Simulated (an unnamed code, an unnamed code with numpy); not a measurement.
## ZnSe (Stilleite): strain of the first free axis against imposed strain, fitted and tested on a withheld row

System: ZnSe (Stilleite), 1 Zn and 1 Se in the cell. From the study “ZnSe (Stilleite) under biaxial strain, [001] free”.

Method: DFT r2SCAN, spin-orbit coupling, plane waves, PAW; PAW set soft_1 (unnamed code). Settings shared by all rows: cutoff 500 eV, 6×6×6 k-mesh. Under compression the gap changes by +5 meV for each per cent of compression (line through 5 points, worst residual 1 meV). Under tension the gap changes by -67 meV for each per cent of tension (line through 5 points, worst residual 1 meV). Semilocal functionals usually give gaps that are too small, and light masses that are too light along with them.

In-plane strain imposed, axis [001] free.

The table, with one value held back:

```tsv
imposed strain	strain of the first free axis
-0.02	0.02293
-0.015	0.01726
-0.01	0.01151
-0.005	0.00575
0	0.00000
0.005	?
0.01	-0.01187
0.015	-0.01783
0.02	-0.02382
```

**Question.** Fit the rows given and predict the strain of the first free axis at imposed strain = 0.005.

**Law.** Within linear elasticity a free axis answers in proportion to the imposed strain x; a constant takes up the residual stress of the start and a quadratic term the anharmonic part. In symbols, η = c0 + c1 x + c2 x².

**Fit.** Least squares on 8 rows gives c0 = -5.5434e-5, c1 = -1.16902 and c2 = -0.997708.

```tsv
imposed strain	computed	fit	computed − fit
-0.02	0.02293	0.022926	0.000004
-0.015	0.01726	0.017255	0.000005
-0.01	0.01151	0.011535	-0.000025
-0.005	0.00575	0.005765	-0.000015
0	0.00000	-0.000055	0.000055
0.01	-0.01187	-0.011845	-0.000025
0.015	-0.01783	-0.017815	-0.000015
0.02	-0.02382	-0.023835	0.000015
```

The ratio is c1 = -1.17, which is −2C12/C11.

**Prediction.** At imposed strain = 0.005 the law predicts -0.005925. The computed value is -0.00575, 0.000175 above the prediction (3.0 % of it). The row lies between fitted rows, so this is an interpolation. The miss is 7 times the rms residual of the fit, 0.000025.

Wall times in the study that this comes from, which may hold more runs than are used here (unnamed code, r2SCAN, spin-orbit, ZnSe, 2 atoms, k-mesh 6×6×6, cutoff 500 eV), all on 4 threads of AMD EPYC (Zen 3), shared host:

| run | dense mesh | runs | wall time |
| --- | --- | --- | --- |
| SCF | – | 17 | 14 to 33 s each |
| cell relaxation | – | 2 | 26 to 40 s each |
| SCF, dense-mesh levels and bands, from a saved state | 12×12×12 | 9 | 58 to 95 s each |
| SCF and states at listed k-points, from a saved state | – | 9 | 37 to 60 s each |

Each time is that of one step. Some steps read the files of earlier runs, which need not all be listed here.

[Launcher and loader lines and one remark on files are left out of these logs.]

[Logs are printed without paths, hosts, clocks, repeated set-up lines and the standing remarks that a program may print on its own settings, such as how far it seeks lower states.]

[Hosts, paths, dates, database ids (printed as entryN), source tags and the programs' standing remarks are cut or masked in the printed files.]
